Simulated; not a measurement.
# The antisite Cs_Ca in CsCaF3 (Pm-3m) at charge 0

One charge state (0) of a antisite in CsCaF3 (Pm-3m), run in a cell of 60 host atoms with 1 Ca taken out and 1 Cs put in.

Program: an electronic-structure code. Level of theory: plane-wave PAW DFT, PBEsol; relaxation and single points of a defect supercell. Results are calculated unless marked as measured.

## 1. The starting structure

The cell holds 60 atoms: 13 Cs, 11 Ca and 36 F. Cell: a = 10.048 Å, b = 12.710 Å, c = 8.987 Å, α = 90.0°, β = 90.0°, γ = 108.4°. It derives from CsCaF3 (space group Pm-3m). Nearest the centre at fractional (0.667, 0.417, 0.250): Cs6 at 0.00 Å, F9 at 2.25 Å, F15 at 2.25 Å, F30 at 2.25 Å, F42 at 2.25 Å, F11 at 2.25 Å, F38 at 2.25 Å, Cs31 at 3.89 Å.

Screening for the image-charge correction: ε∞ = 2.41, ε0 = 9.75, from a response run on this crystal (DFPT, PBEsol) at that run's own cell.

The cell's shortest repeat is 9.0 Å.

Spin is on, and the cell's moment is fixed at 1 μB.

## 2. Geometry, PBEsol

Random displacements of about 0.05 Å break the site symmetry at the start, so that the relaxation can reach a distorted minimum if there is one. Forces are taken at one point at (¼, ¼, ¼). The electron count is odd, so at least one spin is unpaired; this run locks the moment at 1 μB.

q0_M1.relax/input.yaml reads:

```yaml
crystal:
  lattice:
    - [8.98746522, 4.49373261, 0.0]
    - [-8.98746522, 8.98746522, 0.0]
    - [0.0, 0.0, 8.98746522]
  atoms:
    - { symbol: Cs, position: [0.0, 0.0, 0.0] }
    - { symbol: Cs, position: [0.33333333, 0.33333333, 0.0] }
    - { symbol: Cs, position: [0.66666667, 0.16666667, 0.0] }
    - { symbol: Ca, position: [0.0, 0.25, 0.25] }
    - { symbol: Ca, position: [0.33333333, 0.08333333, 0.25] }
    - { symbol: Cs, position: [0.66666667, 0.41666667, 0.25] }
    - { symbol: F, position: [0.16666667, 0.16666667, 0.25] }
    - { symbol: F, position: [0.5, 0.0, 0.25] }
    - { symbol: F, position: [0.83333333, 0.33333333, 0.25] }
    - { symbol: F, position: [0.16666667, 0.41666667, 0.25] }
    - { symbol: F, position: [0.5, 0.25, 0.25] }
    - { symbol: F, position: [0.83333333, 0.08333333, 0.25] }
    - { symbol: F, position: [0.0, 0.25, 0.0] }
    - { symbol: F, position: [0.33333333, 0.08333333, 0.0] }
    - { symbol: F, position: [0.66666667, 0.41666667, 0.0] }
    - { symbol: Cs, position: [0.0, 0.0, 0.5] }
    - { symbol: Cs, position: [0.33333333, 0.33333333, 0.5] }
    - { symbol: Cs, position: [0.66666667, 0.16666667, 0.5] }
    - { symbol: Ca, position: [0.0, 0.25, 0.75] }
    - { symbol: Ca, position: [0.33333333, 0.08333333, 0.75] }
    - { symbol: Ca, position: [0.66666667, 0.41666667, 0.75] }
    - { symbol: F, position: [0.16666667, 0.16666667, 0.75] }
    - { symbol: F, position: [0.5, 0.0, 0.75] }
    - { symbol: F, position: [0.83333333, 0.33333333, 0.75] }
    - { symbol: F, position: [0.16666667, 0.41666667, 0.75] }
    - { symbol: F, position: [0.5, 0.25, 0.75] }
    - { symbol: F, position: [0.83333333, 0.08333333, 0.75] }
    - { symbol: F, position: [0.0, 0.25, 0.5] }
    - { symbol: F, position: [0.33333333, 0.08333333, 0.5] }
    - { symbol: F, position: [0.66666667, 0.41666667, 0.5] }
    - { symbol: Cs, position: [0.0, 0.5, 0.0] }
    - { symbol: Cs, position: [0.33333333, 0.83333333, 0.0] }
    - { symbol: Cs, position: [0.66666667, 0.66666667, 0.0] }
    - { symbol: Ca, position: [0.0, 0.75, 0.25] }
    - { symbol: Ca, position: [0.33333333, 0.58333333, 0.25] }
    - { symbol: Ca, position: [0.66666667, 0.91666667, 0.25] }
    - { symbol: F, position: [0.16666667, 0.66666667, 0.25] }
    - { symbol: F, position: [0.5, 0.5, 0.25] }
    - { symbol: F, position: [0.83333333, 0.83333333, 0.25] }
    - { symbol: F, position: [0.16666667, 0.91666667, 0.25] }
    - { symbol: F, position: [0.5, 0.75, 0.25] }
    - { symbol: F, position: [0.83333333, 0.58333333, 0.25] }
    - { symbol: F, position: [0.0, 0.75, 0.0] }
    - { symbol: F, position: [0.33333333, 0.58333333, 0.0] }
    - { symbol: F, position: [0.66666667, 0.91666667, 0.0] }
    - { symbol: Cs, position: [0.0, 0.5, 0.5] }
    - { symbol: Cs, position: [0.33333333, 0.83333333, 0.5] }
    - { symbol: Cs, position: [0.66666667, 0.66666667, 0.5] }
    - { symbol: Ca, position: [0.0, 0.75, 0.75] }
    - { symbol: Ca, position: [0.33333333, 0.58333333, 0.75] }
    - { symbol: Ca, position: [0.66666667, 0.91666667, 0.75] }
    - { symbol: F, position: [0.16666667, 0.66666667, 0.75] }
    - { symbol: F, position: [0.5, 0.5, 0.75] }
    - { symbol: F, position: [0.83333333, 0.83333333, 0.75] }
    - { symbol: F, position: [0.16666667, 0.91666667, 0.75] }
    - { symbol: F, position: [0.5, 0.75, 0.75] }
    - { symbol: F, position: [0.83333333, 0.58333333, 0.75] }
    - { symbol: F, position: [0.0, 0.75, 0.5] }
    - { symbol: F, position: [0.33333333, 0.58333333, 0.5] }
    - { symbol: F, position: [0.66666667, 0.91666667, 0.5] }
  host:
    repeats: [1, 2, 2]
    atoms:
      - { symbol: Cs, position: [0.0, 0.0, 0.0] }
      - { symbol: Cs, position: [0.33333333, 0.66666667, 0.0] }
      # ... 13 more atoms of the perfect host
basis:
  ecutwfc: 420
  xc_grid: 2
hamiltonian:
  xc: pbesol
kpoints:
  mp_grid: { grid: [1, 1, 1], shift: [0.25, 0.25, 0.25] }
magnetization:
  spin_polarized: true
  initial_magnetization: 1
  spin_locking: { lock_magnetization: hard }
scf:
  occupations: { method: fixed }
  max_iter: 60
output:
  forces: true
  charged_corrections:
    epsilon: 2.41
    static_epsilon: 9.75
    defect_position: [0.666667, 0.416667, 0.25]
relax:
  f_tol: 0.02
  max_steps: 80
  random_displacement: { amplitude: 0.05, seed: 3871 }
checkpoint:
  write: "../q0_M1.relax.run"
  compress: false
  write_wavefunctions: true
  write_every: 100000
```

Started as:

```bash
$ dft run input.yaml --threads 4 --pin off --max-ram 7536MiB --backend cpu --events-out ev --progress --plain --runs-dir out
```

Numbers of over 12 decimals in the logs are rounded to 6 here.

Output:

```text
[... repeated set-up lines and file paths are left out, and long positions are rounded to six places ...]
Engine: dft, aarch64-unknown-linux-gnu
Pseudopotentials: kind: paw
Pseudopotential: Cs, paw, valence charge 9, recommended cutoff 420 eV (normal), Cs.paw
Pseudopotential: Ca, paw, valence charge 10, recommended cutoff 420 eV (normal), Ca.paw
Pseudopotential: F, paw, valence charge 7, recommended cutoff 420 eV (normal), F.paw
Functional definition: PBEsol
  exchange = pbesol_x
  correlation = pbesol_c
Crystal: 60 atoms, lattice volume = 1088.937 Å³
Basis set: ecut = 420 eV, 21293 PW (Γ), exchange–correlation on 144×180×128 points (8 copies of the dense FFT grid, shifted against one another)
Bands: 300, of which v1, the nominal top of the filled ones, is band 240 counted from 1 (239 counted from 0)
Symmetry: 1 space group operations
k-points: 1
Non-local potential: Cs, projectors of the file, l = 0: 3, l = 1: 2, l = 2: 2, l = 3: 2
Non-local potential: Ca, projectors of the file, l = 0: 3, l = 1: 2, l = 2: 2
Non-local potential: F, projectors of the file, l = 0: 2, l = 1: 2, l = 2: 1
PAW form: soft (Blöchl's): semilocal exchange-correlation on the pseudo side does not see the compensation charge
PAW frozen core: Cs, regenerated for the run's functional, and the local potential with it (the file was generated under x = pbe(κ = 0.804, μ = 0.219515), c = pbe(β = 0.066725))
PAW frozen core: Ca, regenerated for the run's functional, and the local potential with it (the file was generated under x = pbe(κ = 0.804, μ = 0.219515), c = pbe(β = 0.066725))
PAW frozen core: F, regenerated for the run's functional, and the local potential with it (the file was generated under x = pbe(κ = 0.804, μ = 0.219515), c = pbe(β = 0.066725))
PAW one-centre angular grid: Cs, 194 points (default); XC on 64 Gauss nodes
PAW one-centre angular grid: Ca, 110 points (default); XC on 64 Gauss nodes
PAW one-centre angular grid: F, 110 points (default); XC on 64 Gauss nodes
Initial density: superposition of atomic densities (chi_scale 0.1, normalization cell, long waves kept (reshape's long-wave potential 0.05 eV rms))
Starting moments: Σ|m| = 1 μB on 60 of 60 sites
Initial wavefunctions: pseudopotential atomic-orbital guess
Functional: x = pbesol(κ = 0.804, μ = 0.123457), c = pbesol(β = 0.046)
SCF iter   1: F=—  HF=-121339.163516 eV  |F-HF|=—  |Δ(HF+E_count)|=         —  Δρ=9.30e-2 (↑9.18e-2 ↓9.30e-2)  dr2=3.32e2  dr2_m=2.99e-1  M=1.000 μB ∫|m|=1.090 μB  β_m=0.30  ethr=3.10e-3  ⟨swp⟩=7.0  Hψ=2630  notcnv=0  defer=120
preconditioner: auto → Resta (q_TF=auto, 2.379 Å⁻¹)  ε∞=4.1  [insulator: Δε(μ)=0.121 eV  Ē_g=12.295 eV  n_scr=252 (ndim 8)  ℏωp=21.5 eV  f_vac=0.000  ε∞_Penn≈4.1]
spin=Collinear: Resta preconditioning applied to the charge; magnetization (m = ρ↑ − ρ↓) channel mixes plain (no charge-response kernel on spin).
SCF iter   2: F=—  HF=-121267.837540 eV  |F-HF|=—  |Δ(HF+E_count)|=    7.13e1  Δρ=2.25e-2 (↑1.89e-2 ↓2.25e-2)  dr2=2.61e1  dr2_m=3.70e-1  M=1.000 μB ∫|m|=1.094 μB  β_m=0.33  ethr=3.10e-3  ⟨swp⟩=12.0  Hψ=2727  notcnv=0  defer=120
SCF iter   3: F=—  HF=-121262.452103 eV  |F-HF|=—  |Δ(HF+E_count)|=    5.39e0  Δρ=1.67e-2 (↑1.13e-2 ↓1.67e-2)  dr2=9.92e0  dr2_m=3.30e-1  M=1.000 μB ∫|m|=1.136 μB  β_m=0.45  ethr=3.10e-3  ⟨swp⟩=6.5  Hψ=1067  notcnv=0  defer=118
SCF iter   4: F=—  HF=-121260.869605 eV  |F-HF|=—  |Δ(HF+E_count)|=    1.58e0  Δρ=1.60e-2 (↑7.22e-3 ↓1.60e-2)  dr2=5.21e0  dr2_m=3.70e-1  M=1.000 μB ∫|m|=1.098 μB  β_m=0.46  ethr=2.07e-3  ⟨swp⟩=3.5  Hψ=1102  notcnv=0  defer=118
SCF iter   5: F=—  HF=-121260.081921 eV  |F-HF|=—  |Δ(HF+E_count)|=   7.88e-1  Δρ=1.58e-2 (↑2.82e-3 ↓1.58e-2)  dr2=2.52e0  dr2_m=5.71e-1  M=1.000 μB ∫|m|=1.106 μB  β_m=0.50  ethr=1.09e-3  ⟨swp⟩=4.5  Hψ=1093  notcnv=0  defer=117
SCF iter   6: F=—  HF=-121259.908867 eV  |F-HF|=—  |Δ(HF+E_count)|=   1.73e-1  Δρ=1.09e-2 (↑2.61e-3 ↓1.09e-2)  dr2=1.24e0  dr2_m=2.61e-1  M=1.000 μB ∫|m|=1.087 μB  β_m=0.52  ethr=5.26e-4  ⟨swp⟩=2.0  Hψ=760  notcnv=0  defer=117
SCF iter   7: F=—  HF=-121259.880422 eV  |F-HF|=—  |Δ(HF+E_count)|=   2.84e-2  Δρ=1.01e-2 (↑1.07e-3 ↓1.01e-2)  dr2=9.65e-1  dr2_m=2.56e-1  M=1.000 μB ∫|m|=1.082 μB  β_m=0.59  ethr=2.60e-4  ⟨swp⟩=2.5  Hψ=734  notcnv=0  defer=117
SCF iter   8: F=—  HF=-121259.926436 eV  |F-HF|=—  |Δ(HF+E_count)|=   4.60e-2  Δρ=1.15e-2 (↑5.78e-4 ↓1.15e-2)  dr2=1.17e0  dr2_m=3.27e-1  M=1.000 μB ∫|m|=1.087 μB  β_m=0.46  ethr=2.02e-4  ⟨swp⟩=2.5  Hψ=648  notcnv=0  defer=117
SCF iter   9: F=—  HF=-121259.894091 eV  |F-HF|=—  |Δ(HF+E_count)|=   3.23e-2  Δρ=1.01e-2 (↑3.55e-4 ↓1.01e-2)  dr2=9.20e-1  dr2_m=2.53e-1  M=1.000 μB ∫|m|=1.082 μB  β_m=0.73  ethr=2.02e-4  ⟨swp⟩=1.5  Hψ=569  notcnv=0  defer=117
SCF iter  10: F=—  HF=-121259.911138 eV  |F-HF|=—  |Δ(HF+E_count)|=   1.70e-2  Δρ=9.05e-3 (↑5.82e-4 ↓9.05e-3)  dr2=7.19e-1  dr2_m=2.05e-1  M=1.000 μB ∫|m|=1.078 μB  β_m=0.53  ethr=1.92e-4  ⟨swp⟩=2.0  Hψ=721  notcnv=0  defer=117
SCF iter  11: F=—  HF=-121259.901750 eV  |F-HF|=—  |Δ(HF+E_count)|=   9.39e-3  Δρ=9.08e-3 (↑3.12e-4 ↓9.08e-3)  dr2=7.45e-1  dr2_m=2.06e-1  M=1.000 μB ∫|m|=1.078 μB  β_m=0.76  ethr=1.50e-4  ⟨swp⟩=1.5  Hψ=498  notcnv=0  defer=117
SCF iter  12: F=—  HF=-121259.877702 eV  |F-HF|=—  |Δ(HF+E_count)|=   2.40e-2  Δρ=6.98e-3 (↑1.75e-4 ↓6.98e-3)  dr2=4.47e-1  dr2_m=1.20e-1  M=1.000 μB ∫|m|=1.069 μB  β_m=0.62  ethr=1.50e-4  ⟨swp⟩=1.0  Hψ=496  notcnv=0  defer=116
SCF iter  13: F=—  HF=-121259.896599 eV  |F-HF|=—  |Δ(HF+E_count)|=   1.89e-2  Δρ=1.00e-2 (↑9.89e-5 ↓1.00e-2)  dr2=9.13e-1  dr2_m=2.49e-1  M=1.000 μB ∫|m|=1.084 μB  β_m=0.42  ethr=9.34e-5  ⟨swp⟩=2.0  Hψ=570  notcnv=0  defer=117
SCF iter  14: F=—  HF=-121259.891055 eV  |F-HF|=—  |Δ(HF+E_count)|=   5.54e-3  Δρ=9.57e-3 (↑6.06e-5 ↓9.57e-3)  dr2=8.32e-1  dr2_m=2.29e-1  M=1.000 μB ∫|m|=1.082 μB  β_m=0.04  ethr=9.34e-5  ⟨swp⟩=1.0  Hψ=496  notcnv=0  defer=116
SCF iter  15: F=—  HF=-121259.886327 eV  |F-HF|=—  |Δ(HF+E_count)|=   4.73e-3  Δρ=8.81e-3 (↑1.51e-4 ↓8.81e-3)  dr2=7.02e-1  dr2_m=1.93e-1  M=1.000 μB ∫|m|=1.079 μB  β_m=0.27  ethr=9.34e-5  ⟨swp⟩=1.0  Hψ=496  notcnv=0  defer=117
SCF iter  16: F=—  HF=-121259.890754 eV  |F-HF|=—  |Δ(HF+E_count)|=   4.43e-3  Δρ=1.04e-2 (↑2.12e-4 ↓1.04e-2)  dr2=1.03e0  dr2_m=2.72e-1  M=1.000 μB ∫|m|=1.079 μB  β_m=0.21  ethr=9.34e-5  ⟨swp⟩=2.0  Hψ=645  notcnv=0  defer=117
SCF iter  17: F=—  HF=-121259.878127 eV  |F-HF|=—  |Δ(HF+E_count)|=   1.26e-2  Δρ=6.61e-3 (↑8.79e-5 ↓6.61e-3)  dr2=3.92e-1  dr2_m=1.10e-1  M=1.000 μB ∫|m|=1.066 μB  β_m=0.15  ethr=9.34e-5  ⟨swp⟩=1.0  Hψ=496  notcnv=0  defer=117
[...]
at 3 of the mixer's solves, the last at iteration 26, it left a direction of its history that read negative out of its fit and stepped the other way along it
SCF 1 converged in 46 iterations: F = -121259.874174 eV  dr2 = 1.95e-7
  greatest PAW one-centre occupation: 0.996 electrons in one spin orbital (limit 2), on the Ca atom at site 50 (counted from 0), in its partial waves of l = 0
relax step   1: F+E_penalty+E_count = -121259.87417408 eV  Δ(F+E_penalty+E_count) = +0.000e0 eV  max|allowed force component| = 3.440e0 eV/Å  Δτ_max = 0.0000 Å  (46 SCF iters, dr2 threshold 1.00e-5 eV, accepted)
[... the SCF cycles and remarks between the steps are left out from here to the last step ...]
relax step   2: F+E_penalty+E_count = -121261.91383836 eV  Δ(F+E_penalty+E_count) = -2.040e0 eV  max|allowed force component| = 5.158e-1 eV/Å  Δτ_max = 0.1948 Å  (25 SCF iters, dr2 threshold 1.00e-4 eV, accepted)
relax step   3: F+E_penalty+E_count = -121262.18079876 eV  Δ(F+E_penalty+E_count) = -2.670e-1 eV  max|allowed force component| = 1.064e-1 eV/Å  Δτ_max = 0.2000 Å  (17 SCF iters, dr2 threshold 1.66e-5 eV, accepted)
relax step   4: F+E_penalty+E_count = -121262.22944365 eV  Δ(F+E_penalty+E_count) = -4.864e-2 eV  max|allowed force component| = 2.009e-1 eV/Å  Δτ_max = 0.1188 Å  (13 SCF iters, dr2 threshold 7.08e-7 eV, accepted)
relax step   5: F+E_penalty+E_count = -121262.29634967 eV  Δ(F+E_penalty+E_count) = -6.691e-2 eV  max|allowed force component| = 1.926e-1 eV/Å  Δτ_max = 0.2000 Å  (11 SCF iters, dr2 threshold 2.52e-6 eV, accepted)
relax step   6: F+E_penalty+E_count = -121262.34680183 eV  Δ(F+E_penalty+E_count) = -5.045e-2 eV  max|allowed force component| = 2.247e-1 eV/Å  Δτ_max = 0.1911 Å  (8 SCF iters, dr2 threshold 3.41e-5 eV, accepted)
relax step   7: F+E_penalty+E_count = -121262.41876139 eV  Δ(F+E_penalty+E_count) = -7.196e-2 eV  max|allowed force component| = 1.167e-1 eV/Å  Δτ_max = 0.2000 Å  (10 SCF iters, dr2 threshold 4.64e-5 eV, accepted)
relax step   8: F+E_penalty+E_count = -121262.41829713 eV  Δ(F+E_penalty+E_count) = +4.643e-4 eV  max|allowed force component| = 2.573e-1 eV/Å  Δτ_max = 0.1329 Å  (10 SCF iters, dr2 threshold 3.67e-6 eV, rejected (line search))
relax step   9: F+E_penalty+E_count = -121262.42791549 eV  Δ(F+E_penalty+E_count) = -9.154e-3 eV  max|allowed force component| = 4.578e-2 eV/Å  Δτ_max = 0.0664 Å  (11 SCF iters, accepted)
relax step  10: F+E_penalty+E_count = -121262.42961966 eV  Δ(F+E_penalty+E_count) = -1.704e-3 eV  max|allowed force component| = 5.445e-2 eV/Å  Δτ_max = 0.0849 Å  (11 SCF iters, accepted)
relax step  11: F+E_penalty+E_count = -121262.43113771 eV  Δ(F+E_penalty+E_count) = -1.518e-3 eV  max|allowed force component| = 3.654e-2 eV/Å  Δτ_max = 0.0458 Å  (9 SCF iters, dr2 threshold 4.56e-7 eV, accepted)
relax step  12: F+E_penalty+E_count = -121262.43178481 eV  Δ(F+E_penalty+E_count) = -6.471e-4 eV  max|allowed force component| = 8.316e-3 eV/Å  Δτ_max = 0.0178 Å  (9 SCF iters, dr2 threshold 6.01e-7 eV, accepted)
iter 1 solved again at ethr=5.72e-12 eV; its pass at ethr=3.10e-3 eV (dr2=2.74e-8 eV) is discarded
SCF iter   1: F=—  HF=-121262.431785 eV  |F-HF|=—  |Δ(HF+E_count)|=         —  Δρ=1.20e-6 (↑9.65e-7 ↓1.20e-6)  dr2=2.75e-8  dr2_m=1.39e-9  M=1.000 μB ∫|m|=1.088 μB  β_m=0.30  ethr=5.72e-12  ⟨swp⟩=1.0  Hψ=1456  notcnv=0  defer=112
SCF iter   2: F=-121262.431785 eV  HF=-121262.431785 eV  |F-HF|=8.99e-9  |Δ(HF+E_count)|=   3.84e-9  Δρ=6.47e-7 (↑6.41e-7 ↓6.47e-7)  dr2=1.03e-8  dr2_m=3.25e-10  M=1.000 μB ∫|m|=1.088 μB  ethr=5.72e-12  ⟨swp⟩=3.0  Hψ=1076  notcnv=0
SCF 13 converged in 2 iterations: F = -121262.431785 eV  dr2 = 1.03e-8
relax step  13: F+E_penalty+E_count = -121262.43178482 eV  Δ(F+E_penalty+E_count) = -9.313e-9 eV  max|allowed force component| = 8.380e-3 eV/Å  Δτ_max = 0.0000 Å  (2 SCF iters, accepted)
NSCF: frozen V_eff on 1 k-points
the band table was solved once a step of the walk had ended and its energy, with any forces and stress, was formed, with the checks that follow a solve (2712 applications of the Hamiltonian). They found nothing against the state; [...]
SCF converged after 2 iterations
Magnetization: 1.0000 μB (240.0000 up, 239.0000 down)
Absolute magnetization: 1.0862 μB (∫|ρ↑−ρ↓|, with the PAW one-centre terms)
Spin contamination: 0.0010 ħ² per cell (⟨S²⟩ above its minimum at these occupations)
Per-site moments (μB) at R_I (Å): [(1.1288345212073914e-5, 1.282241), (-0.000223579, 1.218978), (-0.000188585, 1.225041), [... 57 left out ...]
Free energy (F): -121262.431785 eV
Harris-Foulkes:  -121262.431785 eV  (|F-HF|=8.99e-9)
Internal energy: -121262.431785 eV  (E = F + TS)
E sigma→0 (E₀):  -121262.431785 eV
Fermi energy:    3.305939 (↑ 3.289705, ↓ 3.305939) eV
--- Per-component energies (eV) ---
  E_band       = -2787.796016
  E_kinetic    = 12382.225548
  E_local      = -33868.296733  (includes V_loc(G=0)·N_el)
  E_nonlocal   = 3772.854025
  E_hartree    = 12752.430551
  E_xc         = -6609.909639
  E_vxc        = -7217.043423  (∫ρ·V_xc dr)
  E_paw        = -80960.436535  (= ΣΔE_a)
  E_vpaw       = -3362.468928  (= ΣTr[D̂ρ^β])
  E_aug_tail   = 0.073173  (compensation charges beyond the density's cutoff)
  E_ewald      = -28736.080929
  E_core_change = 4.708753  (= ΣΔE_core)
  E_smearing   = -0.000000  (= −TS)
  E_closure    = -0.000000  (closes the sum)
  Σ components = -121262.431785   (vs F -121262.431785, Δ=0.00e0)
--- Forces (eV/Å), atoms counted from 1 ---
  atom   1  Cs     0.00008225     0.00052207    -0.00123402
  atom   2  Cs     0.00059203    -0.00107551    -0.00040452
  [... 3 atoms left out ...]
  atom   6  Cs    -0.00111908     0.00450793    -0.00237613
  [... 2 atoms left out ...]
  atom   9  F     -0.00168319    -0.00046692    -0.00095283
  [... 1 atom left out ...]
  atom  11  F      0.00107743     0.00218138     0.00292117
  [... 3 atoms left out ...]
  atom  15  F     -0.00101186    -0.00309815    -0.00214179
  [... 14 atoms left out ...]
  atom  30  F     -0.00013121     0.00061394     0.00114051
  atom  31  Cs    -0.00071689    -0.00160222    -0.00156612
  [... 1 atom left out ...]
  atom  33  Cs     0.00126697     0.00067391    -0.00040185
  [... 4 atoms left out ...]
  atom  38  F     -0.00017355     0.00109269     0.00082688
  [... 3 atoms left out ...]
  atom  42  F      0.00001246    -0.00332785     0.00224092
  [... 3 atoms left out ...]
  atom  46  Cs     0.00186074    -0.00105290     0.00110037
  [... 14 atoms left out ...]
  max |Σ_I F_I| component: 1.43e-5 eV/Å
--- Band table (eV) ---
  k-point 0 ↑: bands = ["-32.5899", "-32.5585", "-32.5083", "-32.4928", [... 292 left out ...] "12.7527", "12.8198", "12.8693", "12.9248"]
  k-point 0 ↓: bands = ["-32.5899", "-32.5585", "-32.5083", "-32.4928", [... 292 left out ...] "12.7576", "12.8242", "12.8778", "12.9288"]
--- Relaxed structure (13 steps of the walk, 12 accepted, 0 SCFs on fresh bases) ---
  F+E_penalty+E_count = -121262.43178482 eV   max|allowed force component| = 8.380e-3 eV/Å
  atoms:
    - { symbol: Cs, position: [0.001857, -6.148895857437618e-5, -0.001838] }
    - { symbol: Cs, position: [0.323094, 0.335626, -0.005172] }
    [... 3 atoms left out ...]
    - { symbol: Cs, position: [0.667674, 0.402523, 0.214047] }
    [... 2 atoms left out ...]
    - { symbol: F, position: [0.839113, 0.310408, 0.287728] }
    [... 1 atom left out ...]
    - { symbol: F, position: [0.496178, 0.226199, 0.305105] }
    [... 3 atoms left out ...]
    - { symbol: F, position: [0.626254, 0.455213, -0.034846] }
    [... 14 atoms left out ...]
    - { symbol: F, position: [0.679927, 0.418154, 0.499940] }
    - { symbol: Cs, position: [0.007622, 0.508253, -0.006835] }
    [... 1 atom left out ...]
    - { symbol: Cs, position: [0.668119, 0.681444, 0.001402] }
    [... 4 atoms left out ...]
    - { symbol: F, position: [0.484359, 0.505418, 0.252992] }
    [... 3 atoms left out ...]
    - { symbol: F, position: [0.838141, 0.601086, 0.238537] }
    [... 3 atoms left out ...]
    - { symbol: Cs, position: [-0.001023, 0.501855, 0.495065] }
    [... 14 atoms left out ...]
```

Elapsed: 11 min, on 4 threads of Arm Neoverse V1, shared host; peak memory 3.5 GiB.

The steps of the relaxation:

| step | energy less that of the first step (eV) | largest force component (eV/Å) |
| --- | --- | --- |
| 1 | 0.0000 | 3.4400 |
| 2 | -2.0397 | 0.5158 |
| 3 | -2.3066 | 0.1064 |
| 4 | -2.3553 | 0.2009 |
| 5 | -2.4222 | 0.1926 |
| 6 | -2.4726 | 0.2247 |
| 7 | -2.5446 | 0.1167 |
| 8 | -2.5441 | 0.2573 |
| 9 | -2.5537 | 0.0458 |
| 10 | -2.5554 | 0.0545 |
| 11 | -2.5570 | 0.0365 |
| 12 | -2.5576 | 0.0083 |
| 13 | -2.5576 | 0.0084 |

Relaxation step 8 was tried and not accepted.

The atoms that moved most (Å, from the sites as typed, ahead of the random displacement, the mean shift of all atoms taken out):

| atom | dx | dy | dz | length |
| --- | --- | --- | --- | --- |
| F15 | -0.704 | 0.162 | -0.305 | 0.784 |
| F11 | 0.185 | -0.233 | 0.503 | 0.585 |
| F9 | 0.264 | -0.182 | 0.347 | 0.472 |
| Cs6 | 0.142 | -0.125 | -0.315 | 0.368 |
| F53 | -0.029 | -0.026 | -0.263 | 0.265 |
| F42 | -0.111 | 0.179 | -0.095 | 0.231 |
| F29 | 0.007 | -0.186 | 0.059 | 0.196 |
| F38 | -0.184 | -0.024 | 0.035 | 0.188 |

The largest force component ends at 0.0084 eV/Å, within the tolerance of 0.02 eV/Å. The energy fell by 2.56 eV, counted from the randomly displaced start.

Neighbours of Cs6 at the end:

| atom | distance (Å) |
| --- | --- |
| F15 | 2.409 |
| F9 | 2.460 |
| F11 | 2.494 |
| F42 | 2.573 |
| F30 | 2.577 |
| F38 | 2.598 |
| Cs3 | 3.712 |
| Cs31 | 3.809 |
| Cs2 | 3.838 |

(Continued in part 2 of 3.)

[Logs are printed without paths, hosts, clocks, repeated set-up lines and the standing remarks that a program may print on its own settings, such as how far it seeks lower states.]

[Hosts, paths, dates, database ids (printed as entryN), source tags and the programs' standing remarks are cut or masked in the printed files.]

[A defect's name tells the site on which it was built; relaxed atoms can leave that site.]

[For some hosts the program warned that the k-mesh of the response run may be too coarse for force constants and the static dielectric constant; such warnings are not shown here.]
